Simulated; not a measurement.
**Polarisability and absorbance of two-dimensional MoSe2 (model structure)**

The cell holds 3 atoms: 1 Mo and 2 Se. Its edges and angles: a = 3.288 Å, b = 3.288 Å, c = 18.430 Å, α = 90.0°, β = 90.0°, γ = 60.0°. All S replaced by Se in a single layer of MoS2. Vacuum lies along c.

```xyz
3
Lattice="3.2884 0.0000 0.0000 1.6442 2.8478 0.0000 0.0000 0.0000 18.4300" Properties=species:S:1:pos:R:3
Mo    1.6442    0.9493    9.2150
Se    0.0000    0.0000    7.4977
Se    3.2884    1.8985   10.9323
```

```yaml
method: DFT, PBE, plane-wave PAW, default files, scalar-relativistic, independent-particle optical response without local fields (and 2 further levels or steps)
program: unnamed code
settings_of_one_run: response mesh 24×24×1, line width 0.1 eV, carrier damping 0.03 eV, cutoff 420 eV, Fermi-Dirac occupations, smearing width 0.05 eV, geometry relaxed
cost: 3 runs, 50 s in all on 4 threads of Intel Xeon Platinum 8488C (Sapphire Rapids), shared host (the runs of this entry)
notes: Values taken over the cell’s volume include its vacuum. The program’s warnings: optics band completion and optics on partly filled bands. The Fermi-Dirac width of 0.05 eV acts as an electron temperature of 580 K in the carriers’ term. The carriers’ damping of 0.03 eV is typed, not computed; it shapes the response at the lowest energies. The run has no spin polarisation; magnetic order or correlation, untested here, could change the spectrum.
gap_on_the_path: 0 eV
strongest_absorbance_peak: 5.09 eV
peak_absorbance: 18.9 %
```

At this level (PBE, independent particles) the MoSe2 sheet is metallic or nearly so and absorbs 8.7 % of green light at normal incidence. In the base run the highest peak of the absorbance, the carriers’ rise at the lowest energies apart, is 18.9 % of normally incident light, at 5.09 eV (E ∥ x, up to 10 eV).

[Logs are printed without paths, hosts, clocks, repeated set-up lines and the standing remarks that a program may print on its own settings, such as how far it seeks lower states.]

[Hosts, paths, dates, database ids (printed as entryN), source tags and the programs' standing remarks are cut or masked in the printed files.]
